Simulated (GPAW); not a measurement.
# Cost against accuracy in the optics of HgTe, part 2 of 2

Settings are changed, step by step, from a base run on HgTe. The cell comes from an older database entry, whose edges can differ from later determinations, mostly by under a per cent.

GPAW 26.7.0; DFT, RPBE, plane-wave PAW (GPAW data sets), scalar-relativistic, RPA, optical limit.

So far. Step 2 (Ground state): There are states at the Fermi level within the smearing, so the occupations stay smeared and the carriers get a Drude term.

The database entry behind the starting cell is an old determination (1926), so it need not match the best structure at ambient conditions.

### 8. ALDA kernel

The adiabatic LDA kernel adds short-range exchange and correlation to the response; in crystals it binds no excitons.

This step: DFT, RPBE, plane-wave PAW (GPAW data sets), scalar-relativistic, linear-response TDDFT with the ALDA kernel, optical limit (GPAW 26.7.0).

df.py reads:

```python
from gpaw.response.df import DielectricFunction

df = DielectricFunction('full.gpw', frequencies={'type': 'nonlinear', 'domega0': 0.03, 'omega2': 8},
                        ecut=50,
                        eta=0.1,
                        nbands=44,
                        rate=0.2,
                        txt='df.txt')
for direction in ['x']:
    df.get_dielectric_function(xc='ALDA', direction=direction, filename=f'df_{direction}.csv')
```

On the command line:

```
> OMP_NUM_THREADS=1 python df.py
```

Numbers of over 12 decimals in the logs are rounded to 6 here.

The log of the run:

```text
Using integrator: PointIntegrator
NonLinearFrequencyDescriptor(from 0.000 to 97.120 eV, 538 points)
Nonperiodic BCs:  [False False False]
Using integrator: PointIntegrator
NonLinearFrequencyDescriptor(from 0.000 to 97.120 eV, 538 points)
Nonperiodic BCs:  [False False False]
Using integrator: PointIntegrator

Calculating chi0 body with:
    Ground state adapter containing:
    Number of spins: 1
    Number of kpoints: 1728
    Number of irreducible kpoints: 72
    Number of completely occupied states: 10
    Number of partially occupied states: 13

[...]
Integral kind: spectral function wings

Calculating drude chi0 with:
    Number of frequency points:538
    Plasma frequency decay rate: 0.2 eV

    Ground state adapter containing:
    Number of spins: 1
    Number of kpoints: 1728
    Number of irreducible kpoints: 72
    Number of completely occupied states: 10
    Number of partially occupied states: 13

Symmetries of q_c:
    Direct symmetries (Uq -> q): 48
    Indirect symmetries (TUq -> q): 0
In total 48 allowed symmetries.

72 groups of equivalent kpoints. 95.833333% reduction.

Integral kind: intraband
Plasma frequency:
[[5.23+0.j 0.  -0.j 0.  -0.j]
 [0.  +0.j 5.23+0.j 0.  +0.j]
 [0.  +0.j 0.  -0.j 5.23+0.j]]
```

It took 29 s on 1 thread of Arm Neoverse V1, shared host; peak memory 0.76 GiB.

The Im ε has structure finer than the step of the table below, so its rows give means over 0.5 eV, whole bins alone (the curve runs from 0.619 to 19.9 eV). Peaks (eV: height): base run 1.66: 31.3, 2.06: 29.8; ALDA kernel 1.66: 32.0, 2.06: 30.4.

The runs together. Table of Im ε by photon energy; means over each step:

```
photon energy (eV)  base run  ALDA kernel
               1.0      17.9         18.1
               1.5      25.7         26.3
               2.0      26.1         26.6
               2.5      17.3         17.3
               3.0      7.16         7.17
               3.5      4.59         4.70
               4.0      5.33         5.50
               4.5      3.90         3.97
               5.0      3.54         3.66
               5.5      3.33         3.44
               6.0      2.85         2.92
               6.5      2.41         2.58
               7.0      3.13         3.41
               7.5      2.48         2.58
               8.0      2.07         2.23
               8.5      1.71         1.82
               9.0      1.42         1.53
               9.5      1.28         1.34
              10.0      1.01         1.06
              10.5      1.07         1.16
              11.0      1.07         1.16
              11.5      1.02         1.09
              12.0     0.992         1.06
              12.5      1.10         1.16
              13.0     0.995        0.984
              13.5     0.788        0.770
              14.0     0.663        0.647
              14.5     0.609        0.604
              15.0     0.581        0.562
              15.5     0.521        0.511
              16.0     0.450        0.450
              16.5     0.449        0.449
              17.0     0.429        0.438
              17.5     0.462        0.474
              18.0     0.471        0.483
              18.5     0.476        0.487
              19.0     0.462        0.468
              19.5     0.393        0.394
```

### 9. Local-field cutoff, 15 eV

The size of the dielectric matrix is changed.

This step: DFT, RPBE, plane-wave PAW (GPAW data sets), scalar-relativistic, RPA, optical limit (GPAW 26.7.0).

df.py reads:

```python
from gpaw.response.df import DielectricFunction

df = DielectricFunction('full.gpw', frequencies={'type': 'nonlinear', 'domega0': 0.03, 'omega2': 8},
                        ecut=15,
                        eta=0.1,
                        nbands=44,
                        rate=0.2,
                        txt='df.txt')
for direction in ['x']:
    df.get_dielectric_function(xc='RPA', direction=direction, filename=f'df_{direction}.csv')
```

On the command line:

```
> OMP_NUM_THREADS=1 python df.py
```

The log of the run:

```text
Using integrator: PointIntegrator
NonLinearFrequencyDescriptor(from 0.000 to 97.120 eV, 538 points)
Nonperiodic BCs:  [False False False]
Using integrator: PointIntegrator
NonLinearFrequencyDescriptor(from 0.000 to 97.120 eV, 538 points)
Nonperiodic BCs:  [False False False]
Using integrator: PointIntegrator

Calculating chi0 body with:
    Ground state adapter containing:
    Number of spins: 1
    Number of kpoints: 1728
    Number of irreducible kpoints: 72
    Number of completely occupied states: 10
    Number of partially occupied states: 13

[...]
Integral kind: spectral function wings

Calculating drude chi0 with:
    Number of frequency points:538
    Plasma frequency decay rate: 0.2 eV

    Ground state adapter containing:
    Number of spins: 1
    Number of kpoints: 1728
    Number of irreducible kpoints: 72
    Number of completely occupied states: 10
    Number of partially occupied states: 13

Symmetries of q_c:
    Direct symmetries (Uq -> q): 48
    Indirect symmetries (TUq -> q): 0
In total 48 allowed symmetries.

72 groups of equivalent kpoints. 95.833333% reduction.

Integral kind: intraband
Plasma frequency:
[[5.23+0.j 0.  -0.j 0.  -0.j]
 [0.  +0.j 5.23+0.j 0.  +0.j]
 [0.  +0.j 0.  -0.j 5.23+0.j]]
```

Wall time 25 s (1 thread); peak memory 0.26 GiB.

The local-field cutoff is low, so local fields may not be converged.

The Im ε has structure finer than the step of the table below, so its rows give means over 0.5 eV, whole bins alone (the curve runs from 0.619 to 19.9 eV). Peaks (eV: height): base run 1.66: 31.3, 2.06: 29.8; local-field cutoff, 15 eV 1.66: 31.6, 2.06: 29.8.

The runs together. Table of Im ε by photon energy; means over each step:

```
photon energy (eV)  base run  local-field cutoff, 15 eV
               1.0      17.9                       18.1
               1.5      25.7                       26.0
               2.0      26.1                       26.2
               2.5      17.3                       17.2
               3.0      7.16                       7.13
               3.5      4.59                       4.59
               4.0      5.33                       5.33
               4.5      3.90                       3.85
               5.0      3.54                       3.54
               5.5      3.33                       3.31
               6.0      2.85                       2.82
               6.5      2.41                       2.41
               7.0      3.13                       3.12
               7.5      2.48                       2.46
               8.0      2.07                       2.07
               8.5      1.71                       1.71
               9.0      1.42                       1.42
               9.5      1.28                       1.26
              10.0      1.01                      0.993
              10.5      1.07                       1.06
              11.0      1.07                       1.09
              11.5      1.02                       1.04
              12.0     0.992                       1.03
              12.5      1.10                       1.14
              13.0     0.995                       1.02
              13.5     0.788                      0.802
              14.0     0.663                      0.674
              14.5     0.609                      0.622
              15.0     0.581                      0.589
              15.5     0.521                      0.531
              16.0     0.450                      0.458
              16.5     0.449                      0.459
              17.0     0.429                      0.453
              17.5     0.462                      0.490
              18.0     0.471                      0.489
              18.5     0.476                      0.496
              19.0     0.462                      0.481
              19.5     0.393                      0.404
```

### 10. Outcome

In words: The carriers' damping of 0.2 eV is typed, not computed; it shapes the response at the lowest energies. Spin-orbit coupling is left out although heavy atoms are present. In this version of GPAW the matrix elements of the optical limit are incomplete, which can lower ε − 1 by up to a tenth where first-row anions or d states rule, and shift it by more in d metals. GPAW's carrier term has the form −ωp²/(ω + i·rate)², which damps like twice the rate and fails at low energy, so the curves leave the lowest energies out. In the base run the sum runs over mesh points 0.14 Å⁻¹ apart with no interpolation, so peaks are partly noise of the mesh, and the Drude plasma energy, a sum over the Fermi surface, isn't converged.

[Machine, clock and banner lines and Python warnings are left out of the logs.]

[Logs are printed without paths, hosts, clocks, repeated set-up lines and the standing remarks that a program may print on its own settings, such as how far it seeks lower states.]

[Hosts, paths, dates, database ids (printed as entryN), source tags and the programs' standing remarks are cut or masked in the printed files.]
